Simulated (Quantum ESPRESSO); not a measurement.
# Angle-resolved view of bilayer T-SnS2, part 7 of 12

Aim: the bands that angle-resolved photoemission would see on bilayer T-SnS2, and the vacuum level.

Quantum ESPRESSO 7.5; DFT, PBEsol, plane waves, ultrasoft GBRV pseudopotentials, scalar-relativistic (the session's first sound run).

So far. Step 5 (Planar potential and vacuum level): The two faces' values are one reading in the middle of a slightly sloping vacuum; the faces differ by about 0.06 eV. Step 9 (With spin–orbit coupling: planar potential): The two faces' values are one reading in the middle of a slightly sloping vacuum; the faces differ by about 0.06 eV.

## Step 10: With spin–orbit coupling

Level of this step: DFT, PBEsol, plane waves, norm-conserving PseudoDojo pseudopotentials, with spin-orbit coupling (Quantum ESPRESSO).

The bands are solved at chosen points on the fixed potential.

The input, bands.in:

```
&control
  calculation = 'bands'
  prefix = 'pes'
  outdir = './tmp'
  pseudo_dir = './pp'
  verbosity = 'high'
/
&system
  ibrav = 0
  nat = 6
  ntyp = 2
  ecutwfc = 72.0
  ecutrho = 288.0
  occupations = 'smearing'
  nbnd = 68
  smearing = 'fd'
  degauss = 0.00147
  noncolin = .true.
  lspinorb = .true.
/
&electrons
  conv_thr = 6e-09
  mixing_beta = 0.3
  electron_maxstep = 120
  mixing_mode = 'local-TF'
  diago_full_acc = .true.
/
ATOMIC_SPECIES
S 32.0600 S.upf
Sn 118.7100 Sn.upf
CELL_PARAMETERS angstrom
 3.624150320 0.000000000 0.000000000
 -1.812075160 3.138606250 0.000000000
 0.000000000 0.000000000 24.091538590
ATOMIC_POSITIONS crystal
S 0.333333330 0.666666670 0.677951530
Sn 0.666666670 0.333333330 0.616706850
S 0.000000000 0.000000000 0.555342440
S 0.666666670 0.333333330 0.444632440
Sn 0.333333330 0.666666670 0.383360250
S 0.000000000 0.000000000 0.322020940
K_POINTS crystal
61
 0.33333333 0.33333333 0.00000000 1
 0.31666667 0.31666667 0.00000000 1
 0.30000000 0.30000000 0.00000000 1
 0.28333333 0.28333333 0.00000000 1
 0.26666667 0.26666667 0.00000000 1
 0.25000000 0.25000000 0.00000000 1
 ! [... 53 more points ...]
 0.34166667 0.31666667 0.00000000 1
 0.33333333 0.33333333 0.00000000 1
```

Command:

```bash
OMP_NUM_THREADS=1 mpirun -n 8 pw.x -nk 8 -in bands.in > bands.out
```

The log of the run:

```text
[banner, memory and clock lines left out]
Program PWSCF v.7.5 starts

          URL

     Atomic positions and unit cell read from directory:
     ./tmp/pes.save/

     Message from routine setup:
     using ibrav=0 with symmetry is DISCOURAGED, use correct ibrav instead

     G-vector sticks info

     bravais-lattice index     =            0
     lattice parameter (alat)  =       6.8487  a.u.
     unit-cell volume          =    1849.2864 (a.u.)^3
     number of atoms/cell      =            6
     number of atomic types    =            2
     number of electrons       =        52.00
     number of Kohn-Sham states=           68
     kinetic-energy cutoff     =      72.0000  Ry
     charge density cutoff     =     288.0000  Ry
     Exchange-correlation= PBESOL
                           (   1   4  10   8   0   0   0)
     Non magnetic calculation with spin-orbit

     celldm(1)=   6.848652  celldm(2)=   0.000000  celldm(3)=   0.000000
     celldm(4)=   0.000000  celldm(5)=   0.000000  celldm(6)=   0.000000

     crystal axes: (cart. coord. in units of alat)
               a(1) = (   1.000000   0.000000   0.000000 )
               a(2) = (  -0.500000   0.866025   0.000000 )
               a(3) = (   0.000000   0.000000   6.647500 )

     reciprocal axes: (cart. coord. in units 2 pi/alat)
               b(1) = (  1.000000  0.577350 -0.000000 )
               b(2) = (  0.000000  1.154701  0.000000 )
               b(3) = (  0.000000 -0.000000  0.150432 )

     PseudoPot. # 1 for S  read from file:
     ./pp/S.upf
     Pseudo is Norm-conserving + core correction, Zval =  6.0
     Generated using ONCVPSP code by D. R. Hamann
     Using radial grid of 1146 points, 10 beta functions with:
                l(1) =   0
                l(2) =   0
                l(3) =   1
                l(4) =   1
                l(5) =   1
                l(6) =   1
                l(7) =   2
                l(8) =   2
                l(9) =   2
               l(10) =   2

     PseudoPot. # 2 for Sn read from file:
     ./pp/Sn.upf
     Pseudo is Norm-conserving + core correction, Zval = 14.0
     Generated using ONCVPSP code by D. R. Hamann
     Using radial grid of 1648 points, 10 beta functions with:
                l(1) =   0
                l(2) =   0
                l(3) =   1
                l(4) =   1
                l(5) =   1
                l(6) =   1
                l(7) =   2
                l(8) =   2
                l(9) =   2
               l(10) =   2

     atomic species   valence    mass     pseudopotential
     S                 6.00    32.06000     S ( 1.00)
     Sn               14.00   118.71000     Sn( 1.00)

      6 Sym. Ops. (no inversion) found

                                    s                        frac. trans.

      isym =  1     identity

 cryst.   s( 1) = (     1          0          0      )
                  (     0          1          0      )
                  (     0          0          1      )

 cart.    s( 1) = (  1.0000000 -0.0000000  0.0000000 )
                  (  0.0000000  1.0000000  0.0000000 )
                  (  0.0000000  0.0000000  1.0000000 )

      isym =  2     120 deg rotation - cryst. axis [0,0,1]

 cryst.   s( 2) = (     0          1          0      )
                  (    -1         -1          0      )
                  (     0          0          1      )

 cart.    s( 2) = ( -0.5000000 -0.8660254  0.0000000 )
                  (  0.8660254 -0.5000000  0.0000000 )
                  (  0.0000000  0.0000000  1.0000000 )

      isym =  3     120 deg rotation - cryst. axis [0,0,-1]

 cryst.   s( 3) = (    -1         -1          0      )
                  (     1          0          0      )
                  (     0          0          1      )

 cart.    s( 3) = ( -0.5000000  0.8660254  0.0000000 )
                  ( -0.8660254 -0.5000000  0.0000000 )
                  (  0.0000000  0.0000000  1.0000000 )

      isym =  4     inv. 180 deg rotation - cart. axis [1,0,0]

 cryst.   s( 4) = (    -1          0          0      )
                  (     1          1          0      )
                  (     0          0          1      )

 cart.    s( 4) = ( -1.0000000  0.0000000  0.0000000 )
                  (  0.0000000  1.0000000  0.0000000 )
                  (  0.0000000  0.0000000  1.0000000 )

      isym =  5     inv. 180 deg rotation - cryst. axis [0,1,0]

 cryst.   s( 5) = (     1          1          0      )
                  (     0         -1          0      )
                  (     0          0          1      )

 cart.    s( 5) = (  0.5000000  0.8660254  0.0000000 )
                  (  0.8660254 -0.5000000  0.0000000 )
                  (  0.0000000  0.0000000  1.0000000 )

      isym =  6     inv. 180 deg rotation - cryst. axis [1,1,0]

 cryst.   s( 6) = (     0         -1          0      )
                  (    -1          0          0      )
                  (     0          0          1      )

 cart.    s( 6) = (  0.5000000 -0.8660254  0.0000000 )
                  ( -0.8660254 -0.5000000  0.0000000 )
                  (  0.0000000  0.0000000  1.0000000 )

   Cartesian axes

     site n.     atom                  positions (alat units)
         1        S      tau(   1) = (  -0.0000000   0.5773503   4.5066827  )
         2        Sn     tau(   2) = (   0.5000000   0.2886751   4.0995587  )
         3        S      tau(   3) = (   0.0000000   0.0000000   3.6916388  )
         4        S      tau(   4) = (   0.5000000   0.2886751   2.9556941  )
         5        Sn     tau(   5) = (  -0.0000000   0.5773503   2.5483872  )
         6        S      tau(   6) = (   0.0000000   0.0000000   2.1406341  )

   Crystallographic axes

     site n.     atom                  positions (cryst. coord.)
         1        S      tau(   1) = (  0.3333333  0.6666667  0.6779515  )
         2        Sn     tau(   2) = (  0.6666667  0.3333333  0.6167068  )
         3        S      tau(   3) = (  0.0000000  0.0000000  0.5553424  )
         4        S      tau(   4) = (  0.6666667  0.3333333  0.4446324  )
         5        Sn     tau(   5) = (  0.3333333  0.6666667  0.3833603  )
         6        S      tau(   6) = (  0.0000000  0.0000000  0.3220209  )

     number of k points=    61  Fermi-Dirac smearing, width (Ry)=  0.0015
                       cart. coord. in units 2pi/alat
        k(    1) = (   0.3333333   0.5773503   0.0000000), wk =   0.0163934
        k(    2) = (   0.3166667   0.5484828   0.0000000), wk =   0.0163934
        k(    3) = (   0.3000000   0.5196152   0.0000000), wk =   0.0163934
        k(    4) = (   0.2833333   0.4907477   0.0000000), wk =   0.0163934
        k(    5) = (   0.2666667   0.4618802   0.0000000), wk =   0.0163934
        k(    6) = (   0.2500000   0.4330127   0.0000000), wk =   0.0163934
        k(    7) = (   0.2333333   0.4041452   0.0000000), wk =   0.0163934
        k(    8) = (   0.2166667   0.3752777   0.0000000), wk =   0.0163934
        k(    9) = (   0.2000000   0.3464102   0.0000000), wk =   0.0163934
        k(   10) = (   0.1833333   0.3175426   0.0000000), wk =   0.0163934
        k(   11) = (   0.1666667   0.2886751   0.0000000), wk =   0.0163934
        k(   12) = (   0.1500000   0.2598076   0.0000000), wk =   0.0163934
        k(   13) = (   0.1333333   0.2309401   0.0000000), wk =   0.0163934
        k(   14) = (   0.1166667   0.2020726   0.0000000), wk =   0.0163934
        k(   15) = (   0.1000000   0.1732051   0.0000000), wk =   0.0163934
        k(   16) = (   0.0833333   0.1443376   0.0000000), wk =   0.0163934
[...]
cryst. coord.
[...]
k(   54) = (   0.3916667   0.2166667   0.0000000), wk =   0.0163934
        k(   55) = (   0.3833333   0.2333333   0.0000000), wk =   0.0163934
        k(   56) = (   0.3750000   0.2500000   0.0000000), wk =   0.0163934
        k(   57) = (   0.3666667   0.2666667   0.0000000), wk =   0.0163934
        k(   58) = (   0.3583333   0.2833333   0.0000000), wk =   0.0163934
        k(   59) = (   0.3500000   0.3000000   0.0000000), wk =   0.0163934
        k(   60) = (   0.3416667   0.3166667   0.0000000), wk =   0.0163934
        k(   61) = (   0.3333333   0.3333333   0.0000000), wk =   0.0163934

     Dense  grid:   152783 G-vectors     FFT dimensions: (  40,  40, 250)

     Dynamical RAM for                 wfc:      39.59 MB

     Dynamical RAM for     wfc (w. buffer):      39.59 MB

     Dynamical RAM for           str. fact:       4.66 MB

     Dynamical RAM for           local pot:       0.00 MB

     Dynamical RAM for          nlocal pot:      59.39 MB

     Dynamical RAM for                qrad:       7.14 MB

     Dynamical RAM for          rho,v,vnew:      64.60 MB

     Dynamical RAM for           G-vectors:       9.91 MB

     Dynamical RAM for          h,s,v(r/c):       0.85 MB

     Dynamical RAM for          <psi|beta>:       0.42 MB

     Dynamical RAM for                 psi:      79.19 MB

     Dynamical RAM for                hpsi:      79.19 MB

     Dynamical RAM for      wfcinit/wfcrot:      59.50 MB

     The potential is recalculated from file :
     ./tmp/pes.save/charge-density

     Starting wfcs are   68 randomized atomic wfcs

     Band Structure Calculation
     Davidson diagonalization with overlap

     Computing kpt #:     1  of     8 on this pool

     Computing kpt #:     2  of     8 on this pool

     Computing kpt #:     3  of     8 on this pool

     Computing kpt #:     4  of     8 on this pool

     Computing kpt #:     5  of     8 on this pool

     Computing kpt #:     6  of     8 on this pool

     Computing kpt #:     7  of     8 on this pool

     Computing kpt #:     8  of     8 on this pool

     ethr =  1.15E-11,  avg # of iterations = 55.4

     End of band structure calculation

          k = 0.3333 0.5774 0.0000 ( 19023 PWs)   bands (ev):

   -21.5281 -21.5281 -21.5181 -21.5181 -21.4924 -21.4921 -21.4814 -21.4812
   -20.5153 -20.5152 -20.5055 -20.5055 -20.4789 -20.4786 -20.4699 -20.4694
   -20.4408 -20.4408 -20.4043 -20.4043 -11.4249 -11.4064 -11.3978 -11.3789
   -11.3672 -11.3478 -11.3310 -11.3121  -7.3013  -7.3012  -7.2636  -7.2634
    -4.2099  -4.1936  -4.1261  -4.0332  -4.0168  -3.9871  -3.7798  -3.7666
    -3.5458  -3.4777  -3.4748  -3.4415  -1.3443  -1.3302  -0.9997  -0.9900
    -0.9827  -0.9744  -0.5619  -0.5526   2.4384   2.4410   2.5318   2.5341
     5.4387   5.4727   5.6303   5.7789   5.8455   5.9352   6.4122   6.4443
     7.3916   7.4145   7.4907   7.4943

          k = 0.3167 0.5485 0.0000 ( 19011 PWs)   bands (ev):

   -21.5286 -21.5285 -21.5178 -21.5177 -21.4928 -21.4925 -21.4810 -21.4809
   -20.5168 -20.5167 -20.5040 -20.5040 -20.4804 -20.4802 -20.4682 -20.4679
   -20.4408 -20.4407 -20.4043 -20.4042 -11.4908 -11.4832 -11.4418 -11.4363
   -11.3162 -11.3096 -11.2851 -11.2777  -7.2882  -7.2880  -7.2472  -7.2470
    -4.2630  -4.2355  -4.1259  -4.0596  -3.9570  -3.9426  -3.8341  -3.7981
    -3.5231  -3.4484  -3.3710  -3.3269  -1.3819  -1.3679  -0.9933  -0.9893
    -0.9533  -0.9467  -0.5584  -0.5488   2.4341   2.4373   2.5338   2.5364
     5.4106   5.4545   5.6234   5.7650   5.8783   5.9643   6.4027   6.4334
     7.3463   7.3680   7.4428   7.4564

          k = 0.3000 0.5196 0.0000 ( 19019 PWs)   bands (ev):

[...]
7.2347   7.2535   7.3379   7.3550

          k = 0.2833 0.4907 0.0000 ( 19031 PWs)   bands (ev):

[...]
7.0924   7.1046   7.2089   7.2194

          k = 0.2667 0.4619 0.0000 ( 19063 PWs)   bands (ev):

[...]
6.9432   6.9462   7.0703   7.0717

          k = 0.2500 0.4330 0.0000 ( 19049 PWs)   bands (ev):

[...]
6.7920   6.8000   6.9214   6.9358

          k = 0.2333 0.4041 0.0000 ( 19059 PWs)   bands (ev):

[...]
6.6486   6.6708   6.7781   6.8095

          k = 0.2167 0.3753 0.0000 ( 19053 PWs)   bands (ev):

[...]
6.5180   6.5666   6.6510   6.7001

          k = 0.2000 0.3464 0.0000 ( 19071 PWs)   bands (ev):

[...]
6.3937   6.4577   6.5870   6.6234

          k = 0.1833 0.3175 0.0000 ( 19071 PWs)   bands (ev):

[...]
6.2702   6.3248   6.5436   6.6034

          k = 0.1667 0.2887 0.0000 ( 19079 PWs)   bands (ev):

[...]
6.1661   6.2077   6.4918   6.5891

          k = 0.1500 0.2598 0.0000 ( 19063 PWs)   bands (ev):

[...]
6.1068   6.1345   6.4177   6.5432

          k = 0.1333 0.2309 0.0000 ( 19039 PWs)   bands (ev):

[...]
6.0798   6.1027   6.3044   6.4458

          k = 0.1167 0.2021 0.0000 ( 19047 PWs)   bands (ev):

[...]
6.0311   6.0693   6.1561   6.2919

          k = 0.1000 0.1732 0.0000 ( 19057 PWs)   bands (ev):

[...]
5.9042   5.9819   6.0045   6.0987

          k = 0.0833 0.1443 0.0000 ( 19073 PWs)   bands (ev):

[...]
5.7283   5.8217   5.8494   5.8990

[...]
6.1792   6.2451   6.5566   6.7599

          k = 0.4083 0.4474 0.0000 ( 19034 PWs)   bands (ev):

[...]
6.3168   6.3525   6.6265   6.8281

          k = 0.4000 0.4619 0.0000 ( 19032 PWs)   bands (ev):

[...]
6.4828   6.5008   6.7264   6.9119

          k = 0.3917 0.4763 0.0000 ( 19040 PWs)   bands (ev):

[...]
6.6613   6.6760   6.8523   7.0100

          k = 0.3833 0.4907 0.0000 ( 19038 PWs)   bands (ev):

[...]
6.8393   6.8563   6.9909   7.1152

          k = 0.3750 0.5052 0.0000 ( 19053 PWs)   bands (ev):

[...]
7.0060   7.0231   7.1292   7.2185

          k = 0.3667 0.5196 0.0000 ( 19043 PWs)   bands (ev):

[...]
7.1496   7.1642   7.2550   7.3122

          k = 0.3583 0.5340 0.0000 ( 19033 PWs)   bands (ev):

   -21.5292 -21.5291 -21.5173 -21.5172 -21.4934 -21.4931 -21.4805 -21.4804
   -20.5185 -20.5185 -20.5023 -20.5023 -20.4822 -20.4820 -20.4664 -20.4661
   -20.4406 -20.4406 -20.4041 -20.4041 -11.5189 -11.5122 -11.4678 -11.4641
   -11.3066 -11.3005 -11.2726 -11.2675  -7.2773  -7.2771  -7.2372  -7.2370
    -4.2638  -4.2445  -4.1963  -4.1699  -3.9431  -3.9146  -3.7770  -3.7560
    -3.5018  -3.4709  -3.2312  -3.2152  -1.3908  -1.3763  -1.0428  -1.0368
    -0.8928  -0.8886  -0.5568  -0.5472   2.4291   2.4314   2.5175   2.5193
     5.4184   5.4672   5.5868   5.7027   5.9282   5.9758   6.3905   6.4138
     7.2604   7.2755   7.3578   7.3905

          k = 0.3500 0.5485 0.0000 ( 19013 PWs)   bands (ev):

[... further rows ...]
```

The job ended after 7.1 min (8 MPI ranks of Arm Neoverse V2, shared host; 56 min of CPU time).

This step gave:

```yaml
gap_on_the_path: 1.338 eV
least_direct_gap_on_the_path: 1.590 eV
valence_top_on_path: 0.0135 eV
```

Electronic bands along the path, in eV, zero at the valence-band maximum; v1 is the highest filled band, c1 the lowest empty one:

```tsv
point	v4	v3	v2	v1	c1	c2	c3	c4
K	-0.86	-0.86	-0.44	-0.43	2.56	2.56	2.65	2.65
halfway	-0.57	-0.56	-0.02	-0.01	2.73	2.73	2.98	2.98
Γ	-0.14	-0.14	-0.10	-0.10	2.24	2.24	3.01	3.01
halfway	-0.20	-0.20	-0.05	-0.05	2.37	2.38	2.65	2.65
M	-0.51	-0.51	-0.24	-0.24	1.35	1.35	1.66	1.66
halfway	-0.65	-0.64	-0.38	-0.38	2.22	2.22	2.35	2.35
K	-0.86	-0.86	-0.44	-0.43	2.56	2.56	2.65	2.65
```

The path shows an indirect gap of 1.34 eV (valence top between K and Γ, conduction bottom at M). The least direct gap is 1.59 eV.

[end of part 7 of 12]

[Logs are printed without paths, hosts, clocks, repeated set-up lines and the standing remarks that a program may print on its own settings, such as how far it seeks lower states.]

[Hosts, paths, dates, database ids (printed as entryN), source tags and the programs' standing remarks are cut or masked in the printed files.]

[Maps of the electrostatic potential energy from the unnamed code leave out the sawtooth potential of an applied field or a dipole correction, so their vacuum need not be flat; work functions include it.]
